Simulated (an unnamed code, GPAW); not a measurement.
# Accuracy in the optics of ZrS2 (model structure)

Settings are changed, step by step, from a base run on ZrS2 (model structure). The cell was made here by substitution or stacking, whether or not such a phase is known. The cell is first relaxed with the unnamed code.

Method: DFT, LDA, plane-wave PAW (GPAW data sets), scalar-relativistic, RPA, optical limit, in GPAW 26.7.0.

Most raw output is cut from this account.

### Step 1. Starting point

The cell holds 3 atoms: 1 Zr and 2 S. Its edges and angles: a = 3.536 Å, b = 3.536 Å, c = 29.703 Å, α = 90.0°, β = 90.0°, γ = 120.0°. All Ti replaced by Zr in a single layer of TiS2. Vacuum lies along c. The height across the vacuum is the one that the program set for its solve, not the one typed.

### Step 2. Relaxation

Spectra hang on bond lengths, so the cell is first brought to its minimum.

This step: DFT, LDA, plane-wave PAW, default files, scalar-relativistic, relaxation (unnamed code).

input.yaml

```yaml
crystal:
  lattice:
    - [3.53649189, 0.0, 0.0]
    - [-1.76824595, 3.06269182, 0.0]
    - [0.0, 0.0, 18.8475]
  atoms:
    - { symbol: Zr, position: [0.0, 0.0, 0.5] }
    - { symbol: S, position: [0.33333333, 0.66666667, 0.42170327] }
    - { symbol: S, position: [0.66666667, 0.33333333, 0.57829673] }
  periodic: [true, true, false]
kpoints:
  mp_grid: { grid: [7, 7, 1] }
scf:
  occupations: { method: fermi_dirac, width: 0.05 }
hamiltonian:
  xc: lda
output:
  forces: true
  stress: true
relax:
  f_tol: 0.02
  max_steps: 50
  cell: {}
```

On the command line:

```console
$ dft run input.yaml --threads 1 --pin off --max-ram 4096MiB --backend cpu --events-out ev --progress --plain --runs-dir out
```

The job ended after 14 s (1 thread of Arm Neoverse V2, shared host; peak memory 0.42 GiB).

With the open boundary the program solves in a cell lengthened to 29.7 Å along the normal; volumes below are of that cell.

Relaxation path:

| step | energy less that of the first step (eV) | largest force component (eV/Å) | volume (Å³) |
| --- | --- | --- | --- |
| 1 | 0.0000 | 0.0300 | 321.72 |
| 2 | -0.0256 | 0.1407 | 336.38 |
| 3 | -0.0243 | 0.1900 | 336.17 |
| 4 | -0.0276 | 0.0062 | 335.40 |
| 5 | -0.0277 | 0.0006 | 334.85 |
| 6* | -0.0281 | 0.0008 | 334.85 |

Relaxation steps marked * repeat the geometry before them on a plane-wave basis chosen anew for their cell, so energy and pressure can jump there. Relaxation step 3 was tried and not accepted.

The run keeps the 12 symmetry operations that it works with, so distortions that break them were not tested.

| cell as run | before | after | change |
| --- | --- | --- | --- |
| a (Å) | 3.536 | 3.608 | +2.0 % |
| b (Å) | 3.536 | 3.608 | +2.0 % |

The atoms that moved most (Å, along periodic axes as changes of fractional coordinates times the final cell, across vacuum about the mean position):

| atom | dx | dy | dz | length |
| --- | --- | --- | --- | --- |
| S3 | 0.000 | 0.000 | -0.036 | 0.036 |
| S2 | 0.000 | 0.000 | 0.036 | 0.036 |

The relaxed structure:

```xyz
3
Lattice="3.6079 0.0000 0.0000 -1.8040 3.1246 0.0000 0.0000 0.0000 29.7028" Properties=species:S:1:pos:R:3
Zr    0.0000    0.0000    9.4238
S     0.0000    2.0830    7.9844
S     1.8040    1.0415   10.8631
```

The relaxation ends with a largest force component of 7.9e-4 eV/Å.

### Step 3. Ground state

The self-consistent density comes first; it also tells whether there is a gap, which decides the occupations and the need for a Drude term.

This step: DFT, LDA, plane-wave PAW (GPAW data sets), scalar-relativistic, ground state (GPAW 26.7.0).

The cell differs from the one that the last finished run ended in (c 29.703 → 18.848 Å).

gs.py

```python
from ase import Atoms
from ase.dft.bandgap import bandgap
from gpaw import GPAW, PW, FermiDirac

atoms = Atoms(['Zr', 'S', 'S'],
              cell=[[3.60793619, 0.00000000, 0.00000000],
                    [-1.80396810, 3.12456439, 0.00000000],
                    [0.00000000, 0.00000000, 18.84750000]],
              scaled_positions=[[1.00000000, 0.00000000, 0.50000000],
                                [0.33333333, 0.66666667, 0.42362926],
                                [0.66666667, 0.33333333, 0.57637074]],
              pbc=[True, True, False])
atoms.calc = GPAW(mode=PW(500), xc='LDA', kpts={'size': (7, 7, 1), 'gamma': True},
                  occupations=FermiDirac(0.05), maxiter=150, txt='gs.txt')
print('energy (eV)', atoms.get_potential_energy())
print('Fermi level (eV)', atoms.calc.get_fermi_level())
print('valence electrons', atoms.calc.get_number_of_electrons())
print('gap (eV)', bandgap(atoms.calc, output=None)[0])
print('direct gap (eV)', bandgap(atoms.calc, direct=True, output=None)[0])
atoms.calc.write('gs.gpw')
```

On the command line:

```console
$ OMP_NUM_THREADS=1 python gs.py
```

Numbers from this step:

| Quantity | Value |
| --- | --- |
| energy | -22.17 eV |
| Fermi energy | -2.414 eV |
| gap on the k-mesh | 1.009 eV |
| direct gap on the mesh | 1.560 eV |
| electrons | 24 |

There is a gap, 1.01 eV on this mesh (points off the mesh can give less), so no carriers' term is needed.

### Step 4. Bands for the response

At the fixed density, many empty bands are solved on the mesh of the response, since the spectrum sums over them.

This step: DFT, LDA, plane-wave PAW (GPAW data sets), scalar-relativistic, bands at fixed density (GPAW 26.7.0).

nscf.py

```python
from ase.dft.bandgap import bandgap
from gpaw import GPAW, FermiDirac

calc = GPAW('gs.gpw').fixed_density(kpts={'size': (18, 18, 1), 'gamma': True}, nbands=31, convergence={'bands': 25},
                                    occupations=FermiDirac(0.001), txt='nscf.txt')
print('gap (eV)', bandgap(calc, output=None)[0])
print('direct gap (eV)', bandgap(calc, direct=True, output=None)[0])
calc.write('full.gpw', mode='all')
```

On the command line:

```console
$ OMP_NUM_THREADS=1 python nscf.py
```

This step gave:

| Item | Value |
| --- | --- |
| gap on the k-mesh | 0.9708 eV |

### Step 5. Dielectric function, RPA

Local fields let the induced charge screen the field inside the cell, which as a rule lowers ε, most along directions where the density is uneven.

This step: DFT, LDA, plane-wave PAW (GPAW data sets), scalar-relativistic, RPA, optical limit (GPAW 26.7.0).

df.py

```python
from gpaw.response.df import DielectricFunction

df = DielectricFunction('full.gpw', frequencies={'type': 'nonlinear', 'domega0': 0.03, 'omega2': 8},
                        ecut=50,
                        eta=0.15,
                        nbands=25,
                        truncation='2D',
                        txt='df.txt')
for direction in ['x', 'z']:
    df.get_polarizability(xc='RPA', direction=direction, filename=f'df_{direction}.csv')
```

On the command line:

```console
$ OMP_NUM_THREADS=1 python df.py
```

Numbers from this step:

```
static polarisability along x : 4.695 Å
```

Values under the direct gap are tails of Lorentzian lines. Table of absorbance of the free sheet, E ∥ x by photon energy; read off at these points:

| photon energy (eV) | absorbance of the free sheet, E ∥ x (%) |
| --- | --- |
| 0.00 | 0 |
| 0.20 | 0.00470 |
| 0.40 | 0.0197 |
| 0.60 | 0.0485 |
| 0.80 | 0.0989 |
| 1.00 | 0.189 |
| 1.20 | 0.371 |
| 1.40 | 0.844 |
| 1.60 | 2.03 |
| 1.80 | 3.92 |
| 2.00 | 7.01 |
| 2.20 | 9.81 |
| 2.36 | 10.8 |
| 2.40 | 10.8 |
| 2.60 | 8.46 |
| 2.80 | 5.36 |
| 3.00 | 5.20 |
| 3.20 | 4.51 |
| 3.40 | 3.25 |
| 3.60 | 3.49 |
| 3.80 | 4.26 |
| 4.00 | 5.05 |
| 4.20 | 6.81 |
| 4.40 | 7.00 |
| 4.60 | 7.32 |
| 4.80 | 8.24 |
| 5.00 | 10.7 |
| 5.20 | 12.2 |
| 5.40 | 12.4 |
| 5.60 | 13.4 |

The absorbance of the free sheet, E ∥ x has a distinct peak at 2.36 eV. 

### Step 6. Local-field cutoff, 15 eV

Local fields come from the short-wavelength part of the response; the cutoff sets how many plane waves describe it.

df.py

```python
from gpaw.response.df import DielectricFunction

df = DielectricFunction('full.gpw', frequencies={'type': 'nonlinear', 'domega0': 0.03, 'omega2': 8},
                        ecut=15,
                        eta=0.15,
                        nbands=25,
                        truncation='2D',
                        txt='df.txt')
for direction in ['z']:
    df.get_polarizability(xc='RPA', direction=direction, filename=f'df_{direction}.csv')
```

On the command line:

```console
$ OMP_NUM_THREADS=1 python df.py
```

The local-field cutoff is low, so local fields may not be converged.

The runs together. Table of Im polarisability per area by photon energy; read off at these points:

| photon energy (eV) | base run (Å) | local-field cutoff, 15 eV (Å) |
| --- | --- | --- |
| 0.00 | 0 | 0 |
| 0.20 | 1.1e-4 | 1.3e-4 |
| 0.40 | 2.2e-4 | 2.6e-4 |
| 0.60 | 3.4e-4 | 4.0e-4 |
| 0.80 | 4.7e-4 | 5.6e-4 |
| 1.00 | 6.1e-4 | 7.4e-4 |
| 1.20 | 7.7e-4 | 9.5e-4 |
| 1.40 | 9.7e-4 | 0.00124 |
| 1.60 | 0.00125 | 0.00168 |
| 1.80 | 0.00175 | 0.00258 |
| 2.00 | 0.00278 | 0.00456 |
| 2.20 | 0.00470 | 0.00789 |
| 2.40 | 0.00765 | 0.0128 |
| 2.60 | 0.00893 | 0.0140 |
| 2.80 | 0.00906 | 0.0132 |
| 3.00 | 0.00896 | 0.0125 |
| 3.20 | 0.00972 | 0.0133 |
| 3.40 | 0.0176 | 0.0245 |
| 3.55 | 0.0252 | 0.0328 |
| 3.60 | 0.0254 | 0.0322 |
| 3.80 | 0.0225 | 0.0269 |
| 4.00 | 0.0181 | 0.0213 |
| 4.20 | 0.0166 | 0.0201 |
| 4.40 | 0.0142 | 0.0165 |
| 4.60 | 0.0120 | 0.0138 |
| 4.80 | 0.0118 | 0.0137 |
| 5.00 | 0.0148 | 0.0164 |
| 5.20 | 0.0181 | 0.0191 |
| 5.40 | 0.0185 | 0.0188 |
| 5.60 | 0.0181 | 0.0183 |

### Step 7. Tetrahedron sum

Another way to do the sum over the zone.

df.py

```python
from gpaw.response.df import DielectricFunction

df = DielectricFunction('full.gpw', frequencies={'type': 'nonlinear', 'domega0': 0.03, 'omega2': 8},
                        ecut=50,
                        eta=0.15,
                        nbands=25,
                        truncation='2D',
                        integrationmode='tetrahedron integration',
                        txt='df.txt')
for direction in ['x']:
    df.get_polarizability(xc='RPA', direction=direction, filename=f'df_{direction}.csv')
```

On the command line:

```console
$ OMP_NUM_THREADS=1 python df.py
```

Read-outs, printed or worked out from the files:

| Property | Result |
| --- | --- |
| static polarisability along x | 4.596 Å |

The tetrahedron sum gives smoother curves; where it departs from the point sum, at least one of the two isn't converged on this mesh.

The runs together. Absorbance of the free sheet against photon energy; read off at these points:

| photon energy (eV) | base run (%) | tetrahedron sum (%) |
| --- | --- | --- |
| 0.00 | 0 | 0 |
| 0.20 | 0.00470 | 0.00408 |
| 0.40 | 0.0197 | 0.0170 |
| 0.60 | 0.0485 | 0.0412 |
| 0.80 | 0.0989 | 0.0819 |
| 1.00 | 0.189 | 0.150 |
| 1.20 | 0.371 | 0.271 |
| 1.40 | 0.844 | 0.510 |
| 1.60 | 2.03 | 1.10 |
| 1.80 | 3.92 | 2.80 |
| 2.00 | 7.01 | 6.23 |
| 2.20 | 9.81 | 9.76 |
| 2.36 | 10.8 | 11.7 |
| 2.40 | 10.8 | 11.6 |
| 2.60 | 8.46 | 9.06 |
| 2.80 | 5.36 | 7.03 |
| 3.00 | 5.20 | 5.70 |
| 3.20 | 4.51 | 4.66 |
| 3.40 | 3.25 | 4.06 |
| 3.60 | 3.49 | 3.93 |
| 3.80 | 4.26 | 4.39 |
| 4.00 | 5.05 | 5.21 |
| 4.20 | 6.81 | 6.44 |
| 4.40 | 7.00 | 6.99 |
| 4.60 | 7.32 | 7.28 |
| 4.80 | 8.24 | 8.41 |
| 5.00 | 10.7 | 11.3 |
| 5.20 | 12.2 | 12.6 |
| 5.40 | 12.4 | 12.5 |
| 5.60 | 13.4 | 13.7 |

The static polarisability goes from 4.69 to 4.60 Å.

### Step 8. A changed input

In this try the input is made faulty on purpose, to show what that does.

Edit df.py of step 7 so:

```diff
@@ -4,6 +4,5 @@
                         ecut=50,
-                        eta=0.15,
+                        eta=0.005,
                         nbands=25,
                         truncation='2D',
-                        integrationmode='tetrahedron integration',
                         txt='df.txt')
```

On the command line:

```console
$ OMP_NUM_THREADS=1 python df.py
```

The run finished. A setting was moved off its sound value on purpose, so it serves as a test and not as the result.

The fault put into the input: a broadening far under the mesh's level spacing.

The base run's input doesn't have this fault.

The static polarisability goes from 4.69 to 4.71 Å. The lines are 0.005 eV wide here and 0.15 eV there, which moves peaks by itself.

The absorbance of the free sheet has structure finer than the step of the table below, so its rows give means over 0.2 eV, whole bins alone (the curve runs from 0 to 5.61 eV). Peaks (eV: height): sound run 2.36: 10.8; this run 2.06: 11.1, 2.28: 20.5, 2.39: 20.8, 2.55: 21.3, 4.98: 18.8, 5.17: 21.7, 5.37: 18.0.

The runs together. The absorbance of the free sheet by photon energy; means over each step:

| photon energy (eV) | sound run (%) | this run (%) |
| --- | --- | --- |
| 0.2 | 0.00513 | 1.7e-4 |
| 0.4 | 0.0203 | 6.8e-4 |
| 0.6 | 0.0495 | 0.00167 |
| 0.8 | 0.101 | 0.00342 |
| 1.0 | 0.193 | 0.00663 |
| 1.2 | 0.383 | 0.0137 |
| 1.4 | 0.884 | 0.0651 |
| 1.6 | 2.06 | 1.38 |
| 1.8 | 4.01 | 3.43 |
| 2.0 | 6.94 | 8.82 |
| 2.2 | 9.70 | 12.7 |
| 2.4 | 10.7 | 12.1 |
| 2.6 | 8.42 | 9.02 |
| 2.8 | 5.50 | 2.92 |
| 3.0 | 5.17 | 5.24 |
| 3.2 | 4.48 | 4.46 |
| 3.4 | 3.32 | 1.46 |
| 3.6 | 3.52 | 2.49 |
| 3.8 | 4.26 | 3.72 |
| 4.0 | 5.11 | 4.15 |
| 4.2 | 6.70 | 8.35 |
| 4.4 | 7.04 | 6.44 |
| 4.6 | 7.31 | 7.26 |
| 4.8 | 8.34 | 6.62 |
| 5.0 | 10.6 | 11.1 |
| 5.2 | 12.1 | 13.4 |
| 5.4 | 12.4 | 12.7 |

### Step 9. Scissors of 1 eV

The gap is opened by hand; the transitions move up and the static response falls.

Edit df.py of step 8 so:

```diff
@@ -4,5 +4,6 @@
                         ecut=50,
-                        eta=0.005,
+                        eta=0.15,
                         nbands=25,
                         truncation='2D',
+                        eshift=1,
                         txt='df.txt')
```

On the command line:

```console
$ OMP_NUM_THREADS=1 python df.py
```

Read-outs, printed or worked out from the files:

| Property | Result |
| --- | --- |
| static polarisability along x | 3.628 Å |
| strongest absorbance peak | 3.344 eV |
| peak absorbance | 14.80 % |

The runs together. The absorbance of the free sheet by photon energy; read off at these points:

| photon energy (eV) | base run (%) | scissors of 1 eV (%) |
| --- | --- | --- |
| 0.00 | 0 | 0 |
| 0.20 | 0.00470 | 0.00163 |
| 0.40 | 0.0197 | 0.00664 |
| 0.60 | 0.0485 | 0.0155 |
| 0.80 | 0.0989 | 0.0290 |
| 1.00 | 0.189 | 0.0485 |
| 1.20 | 0.371 | 0.0764 |
| 1.40 | 0.844 | 0.117 |
| 1.60 | 2.03 | 0.176 |
| 1.80 | 3.92 | 0.268 |
| 2.00 | 7.01 | 0.424 |
| 2.20 | 9.81 | 0.724 |
| 2.36 | 10.8 | 1.26 |
| 2.40 | 10.8 | 1.49 |
| 2.60 | 8.46 | 3.32 |
| 2.80 | 5.36 | 6.04 |
| 3.00 | 5.20 | 10.2 |
| 3.20 | 4.51 | 13.7 |
| 3.34 | 3.50 | 14.8 |
| 3.40 | 3.25 | 14.7 |
| 3.60 | 3.49 | 11.5 |
| 3.80 | 4.26 | 7.25 |
| 4.00 | 5.05 | 6.93 |
| 4.20 | 6.81 | 5.94 |
| 4.40 | 7.00 | 4.24 |
| 4.60 | 7.32 | 4.48 |
| 4.80 | 8.24 | 5.39 |
| 5.00 | 10.7 | 6.29 |
| 5.20 | 12.2 | 8.32 |
| 5.40 | 12.4 | 8.52 |
| 5.60 | 13.4 | 8.82 |

The static polarisability goes from 4.69 to 3.63 Å.

### Step 10. The ladder

Missteps, static runs and runs along another axis are left out of this table.

The runs compared:

| no. | run | static polarisability along x (Å) |
| --- | --- | --- |
| 1 | dielectric function, RPA | 4.695 |
| 2 | tetrahedron sum | 4.596 |
| 3 | scissors of 1 eV | 3.628 |

### Step 11. What came out

| Quantity | Value |
| --- | --- |
| static polarisability along x | 4.69 Å |

**Reading.** The static polarisability, missteps apart, moves most in “scissors of 1 eV” (-23 %) and “tetrahedron sum” (-2 %). On the mesh the gap is 0.97 eV and the least direct gap 1.56 eV, so on this mesh the band edges lie at different points. Across the runs of step 10 the static polarisability along x runs from 3.63 Å (scissors of 1 eV) to 4.69 Å (dielectric function, RPA). Excitons and phonon-assisted transitions are missing; LDA gaps are as a rule too small, which pulls the onset down and the polarisability up. The sum runs over mesh points, so small or evenly spaced maxima can still be ripples of the mesh. The curves end at 6 eV, about where the summed bands run out. GPAW gives the polarisability directly, with the Coulomb interaction cut off across the sheet. In this version of GPAW the matrix elements of the optical limit are incomplete, which can lower ε − 1 by up to a tenth where first-row anions or d states rule, and shift it by more in d metals.

[Machine, clock and banner lines and Python warnings are left out of the logs.]

[Logs are printed without paths, hosts, clocks, repeated set-up lines and the standing remarks that a program may print on its own settings, such as how far it seeks lower states.]

[Hosts, paths, dates, database ids (printed as entryN), source tags and the programs' standing remarks are cut or masked in the printed files.]
